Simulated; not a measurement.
# Phonon-limited resistivity of CaSi2 (P-3m1)

Wanted: the electron–phonon coupling λ, α²F(ω) and the phonon-limited resistivity of CaSi2 (P-3m1), on meshes from cheap to dear.

Method: DFT PBEsol, scalar-relativistic, plane waves, PAW, in the first sound run; inputs show where later runs differ.

## (1) Starting point

Symmetry: P-3m1, No. 164, trigonal system. Conventional cell: a = 3.850 Å, b = 3.850 Å, c = 5.200 Å, α = 90.00°, β = 90.00°, γ = 120.00°. Nearest to Ca lie 6 Si at 3.04 Å. Nearest to Si lie 3 Si at 2.45 Å and 3 Ca at 3.04 Å. Farther neighbours are not listed.

## (2) Rough relaxation

Large forces or a large pressure at the start call for a first relaxation with loose thresholds.

The input, input.yaml:

```yaml
crystal:
  lattice:
    - [3.85, 0.0, 0.0]
    - [-1.925, 3.3341978046, 0.0]
    - [0.0, 0.0, 5.2]
  atoms:
    - { symbol: Ca, position: [0.0, 0.0, 0.0] }
    - { symbol: Si, position: [0.3333333333, 0.6666666667, 0.4] }
    - { symbol: Si, position: [0.6666666667, 0.3333333333, 0.6] }
kpoints:
  mp_grid: { grid: [6, 6, 4] }
hamiltonian:
  xc: pbesol
scf:
  occupations: { method: gaussian, width: 0.1 }
output:
  forces: true
  stress: true
  eigenvalues: true
relax:
  adjacent_minimum: "off"
  f_tol: 0.05
  max_steps: 80
  cell: { stress_tol: 0.5 }
```

Command:

```
$ dft run input.yaml --threads 4 --pin off --max-ram 10240MiB --backend cpu --events-out ev --progress --plain --runs-dir out
```

Numbers of over 12 decimals in the logs are rounded to 6 here.

Output:

```text
The last accepted step is kept in <dir> (removed where the run ends without a failure and the disk answers)
Engine: dft, aarch64-unknown-linux-gnu
Pseudopotentials: kind: paw
Pseudopotential: Ca, paw, valence charge 10, recommended cutoff 420 eV (normal), Ca.paw
Pseudopotential: Si, paw, valence charge 4, recommended cutoff 420 eV (normal), Si.paw
Functional definition: PBEsol
  exchange = pbesol_x
  correlation = pbesol_c
Crystal: 3 atoms, lattice volume = 66.751 Å³
Basis set: ecut = 420 eV, 1301 PW (Γ), exchange–correlation on 54×54×72 points (8 copies of the dense FFT grid, shifted against one another)
Bands: 13, of which v1, the nominal top of the filled ones, is band 9 counted from 1 (8 counted from 0)
Symmetry: 12 space group operations
Space group: P-3m1 (ITA 164), of the structure as read, at distance tolerance 4.1e-5 Å
k-points: 24 of 144
Non-local potential: Ca, projectors of the file, l = 0: 3, l = 1: 2, l = 2: 2
Non-local potential: Si, projectors of the file, l = 0: 2, l = 1: 2, l = 2: 2
PAW form: soft (Blöchl's): semilocal exchange-correlation on the pseudo side does not see the compensation charge
PAW frozen core: Ca, regenerated for the run's functional, and the local potential with it (the file was generated under x = pbe(κ = 0.804, μ = 0.219515), c = pbe(β = 0.066725))
PAW frozen core: Si, regenerated for the run's functional, and the local potential with it (the file was generated under x = pbe(κ = 0.804, μ = 0.219515), c = pbe(β = 0.066725))
PAW one-centre angular grid: Ca, 110 points (default); XC on 64 Gauss nodes
PAW one-centre angular grid: Si, 110 points (default); XC on 64 Gauss nodes
Initial density: superposition of atomic densities (neutral atoms: chi_scale 0, normalization atom), corrected by the library's trained network
Initial wavefunctions: pseudopotential atomic-orbital guess
Functional: x = pbesol(κ = 0.804, μ = 0.123457), c = pbesol(β = 0.046)
SCF iter   1: F=—  HF=-3037.804921 eV  |F-HF|=—  |Δ(HF+E_count)|=         —  Δρ=4.86e-3  dr2=2.13e-2  ethr=1.77e-3  ⟨swp⟩=7.1  Hψ=2237  notcnv=0
preconditioner: auto → none  [insulator: Δε(μ)=0.335 eV  Ē_g=6.519 eV  σ=0.100 eV  W_gap=0.68  n_scr=8 (ndim 8)  ℏωp=14.4 eV  f_vac=0.000  D(μ)=0.51/eV (n_scr^D=0)  ε∞_Penn≈5.9]
SCF iter   2: F=—  HF=-3037.800003 eV  |F-HF|=—  |Δ(HF+E_count)|=   4.92e-3  Δρ=1.95e-3  dr2=2.68e-3  ethr=1.18e-4  ⟨swp⟩=2.0  Hψ=562  notcnv=0
SCF iter   3: F=—  HF=-3037.799675 eV  |F-HF|=—  |Δ(HF+E_count)|=   3.28e-4  Δρ=8.71e-4  dr2=5.69e-4  ethr=1.49e-5  ⟨swp⟩=2.1  Hψ=410  notcnv=0
SCF iter   4: F=—  HF=-3037.799610 eV  |F-HF|=—  |Δ(HF+E_count)|=   6.52e-5  Δρ=1.50e-4  dr2=1.82e-5  ethr=3.16e-6  ⟨swp⟩=2.0  Hψ=397  notcnv=0
SCF iter   5: F=—  HF=-3037.799607 eV  |F-HF|=—  |Δ(HF+E_count)|=   3.09e-6  Δρ=2.29e-5  dr2=2.68e-7  ethr=1.01e-7  ⟨swp⟩=2.0  Hψ=419  notcnv=0
SCF iter   6: F=-3037.799607 eV  HF=-3037.799607 eV  |F-HF|=9.90e-9  |Δ(HF+E_count)|=   1.06e-7  Δρ=7.09e-6  dr2=2.04e-8  ethr=5.56e-10  ⟨swp⟩=5.6  Hψ=1578  notcnv=0
SCF 1 converged in 6 iterations: F = -3037.799607 eV  dr2 = 2.04e-8
  greatest PAW one-centre occupation: 0.995 electrons in one spin orbital (limit 2), on the Ca atom at site 0 (counted from 0), in its partial waves of l = 0
relax step   1: F+E_penalty+E_count = -3037.79960693 eV  Δ(F+E_penalty+E_count) = +0.000e0 eV  max|allowed force component| = 8.470e-1 eV/Å  Δτ_max = 0.0000 Å  P = -3.018 GPa  Ω = 66.751 Å³  (6 SCF iters, dr2 threshold 1.00e-7 eV, accepted)
Crystal: 3 atoms, lattice volume = 65.047 Å³
Basis set: ecut = 420 eV, 1277 PW (Γ), exchange–correlation on 54×54×72 points (8 copies of the dense FFT grid, shifted against one another)
Initial density: handed on by an earlier stage of this run
Initial wavefunctions: those handed on with the density
iter 1 solved again at ethr=6.80e-5 eV; its pass at ethr=3.10e-3 eV (dr2=1.22e-2 eV) is discarded
SCF iter   1: F=—  HF=-3037.919892 eV  |F-HF|=—  |Δ(HF+E_count)|=         —  Δρ=3.56e-3  dr2=1.25e-2  ethr=6.80e-5  ⟨swp⟩=1.9  Hψ=2465  notcnv=0
preconditioner: auto → none  [metal: Δε(μ)=0.096 eV  Ē_g=6.786 eV  σ=0.100 eV  W_gap=0.44  n_scr=8 (ndim 8)  ℏωp=14.6 eV  f_vac=0.000  D(μ)=0.80/eV (n_scr^D=2)]
SCF iter   2: F=—  HF=-3037.917391 eV  |F-HF|=—  |Δ(HF+E_count)|=   2.50e-3  Δρ=1.76e-3  dr2=2.15e-3  ethr=6.80e-5  ⟨swp⟩=2.0  Hψ=492  notcnv=0
SCF iter   3: F=—  HF=-3037.917008 eV  |F-HF|=—  |Δ(HF+E_count)|=   3.83e-4  Δρ=8.38e-4  dr2=3.51e-4  ethr=1.20e-5  ⟨swp⟩=2.0  Hψ=397  notcnv=0
SCF iter   4: F=—  HF=-3037.917002 eV  |F-HF|=—  |Δ(HF+E_count)|=   6.52e-6  Δρ=3.67e-4  dr2=6.86e-5  ethr=1.95e-6  ⟨swp⟩=1.0  Hψ=312  notcnv=0
SCF iter   5: F=—  HF=-3037.916997 eV  |F-HF|=—  |Δ(HF+E_count)|=   4.51e-6  Δρ=8.18e-5  dr2=3.42e-6  ethr=3.81e-7  ⟨swp⟩=1.4  Hψ=346  notcnv=0
SCF iter   6: F=-3037.916998 eV  HF=-3037.916998 eV  |F-HF|=1.02e-8  |Δ(HF+E_count)|=   1.39e-7  Δρ=9.77e-6  dr2=3.07e-8  ethr=1.67e-9  ⟨swp⟩=3.4  Hψ=1321  notcnv=0
SCF 2 converged in 6 iterations: F = -3037.916998 eV  dr2 = 3.07e-8
relax step   2: F+E_penalty+E_count = -3037.91699754 eV  Δ(F+E_penalty+E_count) = -1.174e-1 eV  max|allowed force component| = 1.546e-1 eV/Å  Δτ_max = 0.0634 Å  P = -2.242 GPa  Ω = 65.047 Å³  energy of the carried Pulay correction = +1.675e-4 eV  (6 SCF iters, dr2 threshold 3.00e-7 eV, accepted)
Crystal: 3 atoms, lattice volume = 61.279 Å³
Basis set: ecut = 420 eV, 1193 PW (Γ), exchange–correlation on 54×54×72 points (8 copies of the dense FFT grid, shifted against one another)
iter 1 solved again at ethr=2.66e-5 eV; its pass at ethr=3.10e-3 eV (dr2=4.79e-3 eV) is discarded
SCF iter   1: F=—  HF=-3037.933667 eV  |F-HF|=—  |Δ(HF+E_count)|=         —  Δρ=1.86e-3  dr2=4.79e-3  ethr=2.66e-5  ⟨swp⟩=1.2  Hψ=2421  notcnv=0
preconditioner: auto → none  [insulator: Δε(μ)=0.162 eV  Ē_g=7.023 eV  σ=0.100 eV  W_gap=0.69  n_scr=8 (ndim 8)  ℏωp=15.0 eV  f_vac=0.000  D(μ)=0.99/eV (n_scr^D=2)  ε∞_Penn≈5.6]
SCF iter   2: F=—  HF=-3037.932307 eV  |F-HF|=—  |Δ(HF+E_count)|=   1.36e-3  Δρ=1.07e-3  dr2=9.15e-4  ethr=2.66e-5  ⟨swp⟩=2.8  Hψ=579  notcnv=0
SCF iter   3: F=—  HF=-3037.932060 eV  |F-HF|=—  |Δ(HF+E_count)|=   2.47e-4  Δρ=4.91e-4  dr2=1.09e-4  ethr=5.08e-6  ⟨swp⟩=2.0  Hψ=398  notcnv=0
SCF iter   4: F=—  HF=-3037.932040 eV  |F-HF|=—  |Δ(HF+E_count)|=   2.02e-5  Δρ=8.45e-5  dr2=3.16e-6  ethr=6.04e-7  ⟨swp⟩=2.0  Hψ=512  notcnv=0
SCF iter   5: F=-3037.932039 eV  HF=-3037.932039 eV  |F-HF|=3.47e-8  |Δ(HF+E_count)|=   3.35e-7  Δρ=1.65e-5  dr2=5.92e-8  ethr=1.67e-9  ⟨swp⟩=5.4  Hψ=1564  notcnv=0
SCF 3 converged in 5 iterations: F = -3037.932039 eV  dr2 = 5.92e-8
relax step   3: F+E_penalty+E_count = -3037.93203935 eV  Δ(F+E_penalty+E_count) = -1.504e-2 eV  max|allowed force component| = 1.139e-1 eV/Å  Δτ_max = 0.0046 Å  P = +1.447 GPa  Ω = 61.279 Å³  energy of the carried Pulay correction = +5.541e-4 eV  (5 SCF iters, dr2 threshold 3.00e-7 eV, accepted)
[...]
relax step   4: F+E_penalty+E_count = -3037.94059304 eV  Δ(F+E_penalty+E_count) = -8.554e-3 eV  max|allowed force component| = 8.180e-2 eV/Å  Δτ_max = 0.0102 Å  P = +0.070 GPa  Ω = 62.364 Å³  energy of the carried Pulay correction = +4.405e-4 eV  (5 SCF iters, dr2 threshold 3.00e-7 eV, accepted)
[...]
relax step   5: F+E_penalty+E_count = -3037.94738492 eV  Δ(F+E_penalty+E_count) = -6.792e-3 eV  max|allowed force component| = 6.873e-2 eV/Å  Δτ_max = 0.0154 Å  P = -0.074 GPa  Ω = 62.119 Å³  energy of the carried Pulay correction = +4.660e-4 eV  (5 SCF iters, dr2 threshold 3.00e-7 eV, accepted)
[...]
relax step   6: F+E_penalty+E_count = -3037.95350111 eV  Δ(F+E_penalty+E_count) = -6.116e-3 eV  max|allowed force component| = 4.825e-2 eV/Å  Δτ_max = 0.0138 Å  P = -0.492 GPa  Ω = 61.959 Å³  energy of the carried Pulay correction = +4.827e-4 eV  (5 SCF iters, dr2 threshold 3.00e-7 eV, accepted)
[...]
relax step   7: F+E_penalty+E_count = -3037.95233185 eV  Δ(F+E_penalty+E_count) = +1.169e-3 eV  max|allowed force component| = 1.051e-1 eV/Å  Δτ_max = 0.0274 Å  P = +0.178 GPa  Ω = 61.069 Å³  energy of the carried Pulay correction = +5.763e-4 eV  (4 SCF iters, dr2 threshold 3.00e-7 eV, rejected (line search))
[...]
relax step   8: F+E_penalty+E_count = -3037.95474098 eV  Δ(F+E_penalty+E_count) = -1.240e-3 eV  max|allowed force component| = 7.151e-4 eV/Å  Δτ_max = 0.0087 Å  P = -0.058 GPa  Ω = 61.428 Å³  energy of the carried Pulay correction = +5.384e-4 eV  (6 SCF iters, accepted)
Basis set: ecut = 420 eV, 1191 PW (Γ), exchange–correlation on 54×54×64 points (8 copies of the dense FFT grid, shifted against one another)
Initial wavefunctions: pseudopotential atomic-orbital guess (no wavefunctions were taken with the density)
iter 1 solved again at ethr=1.37e-7 eV; its pass at ethr=3.10e-3 eV (dr2=2.47e-5 eV) is discarded
SCF iter   1: F=—  HF=-3037.954652 eV  |F-HF|=—  |Δ(HF+E_count)|=         —  Δρ=3.37e-5  dr2=5.18e-8  ethr=1.37e-7  ⟨swp⟩=3.2  Hψ=3031  notcnv=0
preconditioner: auto → none  [insulator: Δε(μ)=0.246 eV  Ē_g=7.151 eV  σ=0.100 eV  W_gap=0.92  n_scr=8 (ndim 8)  ℏωp=15.0 eV  f_vac=0.000  D(μ)=0.26/eV (n_scr^D=0)  ε∞_Penn≈5.4]
SCF iter   2: F=—  HF=-3037.954651 eV  |F-HF|=—  |Δ(HF+E_count)|=   1.60e-6  Δρ=1.70e-5  dr2=1.34e-8  ethr=2.88e-10  ⟨swp⟩=2.0  Hψ=489  notcnv=0
SCF iter   3: F=-3037.954651 eV  HF=-3037.954651 eV  |F-HF|=2.32e-10  |Δ(HF+E_count)|=   1.39e-7  Δρ=7.35e-7  dr2=4.08e-10  ethr=1.67e-11  ⟨swp⟩=3.7  Hψ=1402  notcnv=0
SCF 9 converged in 3 iterations: F = -3037.954651 eV  dr2 = 4.08e-10
relax step   9: F+E_penalty+E_count = -3037.95465082 eV  Δ(F+E_penalty+E_count) = +9.016e-5 eV  max|allowed force component| = 7.528e-4 eV/Å  Δτ_max = 0.0000 Å  P = -0.061 GPa  Ω = 61.428 Å³  stress off target by 1.02e-1 GPa  SCF on the basis re-selected at this cell (its energy is not comparable with the rows above)  (3 SCF iters)
basis re-selected at this cell: Δ(F+E_penalty+E_count) = +9.016e-5 eV, ΔP = -0.003 GPa vs the last step (what re-selecting the basis moved, of the pressure what is left beyond the Pulay correction that the steps carried, after the strain that the cell walked since its last selection, with what the two solves' SCF thresholds leave and, on support functions, any second-order correction that the steps lacked; it is no measure of the basis error at this ecutwfc). The dense FFT grid was sized anew with the basis: this SCF ran on 27×27×32 points, the steps before it on 27×27×36, so part of this shift can come from that change (see relax.cell in the input reference). [rest of the remark cut]
SCF converged after 3 iterations
Free energy (F): -3037.954651 eV
Harris-Foulkes:  -3037.954651 eV  (|F-HF|=2.32e-10)
Internal energy: -3037.953341 eV  (E = F + TS)
E sigma→0 (E₀):  -3037.953996 eV
Entropy (-TS):   -0.001310 eV (-0.437 meV/atom)
Fermi energy:    8.278782 eV
--- Per-component energies (eV) ---
  E_band       = -111.479968
  E_kinetic    = 360.252327
  E_local      = -785.411677  (includes V_loc(G=0)·N_el)
  E_nonlocal   = 116.656780
  E_hartree    = 266.044652
  E_xc         = -246.304534
  E_vxc        = -265.460069  (∫ρ·V_xc dr)
  E_paw        = -1834.509760  (= ΣΔE_a)
  E_vpaw       = -69.606519  (= ΣTr[D̂ρ^β])
  E_aug_tail   = 0.000006  (compensation charges beyond the density's cutoff)
  E_ewald      = -914.863051
  E_core_change = 0.181916  (= ΣΔE_core)
  E_smearing   = -0.001310  (= −TS)
  E_closure    = -0.000000  (closes the sum)
  Σ components = -3037.954651   (vs F -3037.954651, Δ=0.00e0)
--- Forces (eV/Å), atoms counted from 1 ---
  atom   1  Ca     0.00000000     0.00000000     0.00000000
  atom   2  Si    -0.00000000     0.00000000     0.00075278
  atom   3  Si     0.00000000    -0.00000000    -0.00075278
  max |Σ_I F_I| component: 4.63e-18 eV/Å
--- Stress (GPa, compression-positive) ---
       -0.101670      -0.000000       0.000000
        0.000000      -0.101670      -0.000000
        0.000000      -0.000000       0.020580
  P = ⅓ Tr σ = -0.0609 GPa (-0.609 kbar)
--- Band table (eV; the first three rows and the last of 24) ---
  k-point 0: bands = [... 5 lower, 4.7172, 6.4178, 6.4178, 6.7470, 9.1404, 10.2101, 10.2101, 11.7629]
  k-point 1: bands = [... 5 lower, 3.3098, 6.5870, 6.5870, 8.5577, 9.3614, 9.4305, 9.4305, 11.3160]
  k-point 2: bands = [... 5 lower, 2.4376, 6.7949, 6.7949, 8.9597, 8.9597, 9.4715, 10.6801, 10.6801]
  k-point 23: bands = [... 5 lower, -0.0315, 3.4045, 5.7916, 5.7916, 9.3850, 11.8128, 11.8128, 12.7223]
--- Relaxed structure (8 steps of the walk, 7 accepted, 1 SCFs on fresh bases) ---
  F+E_penalty+E_count = -3037.95465082 eV   max|allowed force component| = 7.528e-4 eV/Å   (the final SCF, on the basis selected at the relaxed cell)
  cell:  # Å, volume = 61.4283 Å³
    - [3.914204, 0, 0]
    - [-1.957102, 3.389800, 0]
    - [0, 0, 4.629679]
  atoms:
    - { symbol: Ca, position: [0, 0, 0] }
    - { symbol: Si, position: [0.333333, 0.666667, 0.422352] }
    - { symbol: Si, position: [0.666667, 0.333333, 0.577648] }
```

Run time: 3.9 s. Hardware: 4 threads of Arm Neoverse V1, shared host; peak memory 0.38 GiB; 13 s of CPU time.

Step by step:

```csv
step,energy less that of the first step (eV),largest force component (eV/Å),pressure (GPa),volume (Å³)
1,0.0000,0.8470,-3.02,66.75
2,-0.1174,0.1546,-2.24,65.05
3,-0.1324,0.1139,1.45,61.28
4,-0.1410,0.0818,0.07,62.36
5,-0.1478,0.0687,-0.07,62.12
6,-0.1539,0.0483,-0.49,61.96
7,-0.1527,0.1051,0.18,61.07
8,-0.1551,0.0007,-0.06,61.43
9*,-0.1550,0.0008,-0.06,61.43
```

Relaxation steps marked * repeat the geometry before them on a plane-wave basis chosen anew for their cell, so energy and pressure can jump there. Relaxation step 7 was tried and not accepted.

The run keeps the 12 symmetry operations that it works with, so distortions that break them were not tested.

| conventional cell, symmetrised | before | after | change |
| --- | --- | --- | --- |
| a (Å) | 3.850 | 3.914 | +1.7 % |
| b (Å) | 3.850 | 3.914 | +1.7 % |
| c (Å) | 5.200 | 4.630 | -11.0 % |
| volume (Å³/atom) | 22.25 | 20.48 | -8.0 % |

The atoms that moved most (Å, as changes of fractional coordinates times the final cell):

```
atom     dx     dy      dz  length
 Si2  0.000  0.000   0.103   0.103
 Si3  0.000  0.000  -0.103   0.103
```

Final coordinates:

```cif
data_structure
_symmetry_space_group_name_H-M 'P 1'
_symmetry_Int_Tables_number 1
_cell_length_a 3.9142
_cell_length_b 3.9142
_cell_length_c 4.6297
_cell_angle_alpha 90.000
_cell_angle_beta 90.000
_cell_angle_gamma 120.000
_cell_volume 61.43
loop_
_atom_site_label
_atom_site_type_symbol
_atom_site_fract_x
_atom_site_fract_y
_atom_site_fract_z
_atom_site_occupancy
Ca1 Ca 0.00000 0.00000 0.00000 1
Si2 Si 0.33333 0.66667 0.42235 1
Si3 Si 0.66667 0.33333 0.57765 1
```

Numbers from this step:

```yaml
pressure: -0.06092 GPa
volume_per_atom: 20.48 Å³
metallic_on_mesh: yes
gap_on_the_k_mesh: 0 eV
```

The largest force is now 7.5e-4 eV/Å and the largest stress component 0.10 GPa.

(Part 1 of 5 ends here.)

[Logs are printed without paths, hosts, clocks, repeated set-up lines and the standing remarks that a program may print on its own settings, such as how far it seeks lower states.]

[Hosts, paths, dates, database ids (printed as entryN), source tags and the programs' standing remarks are cut or masked in the printed files.]
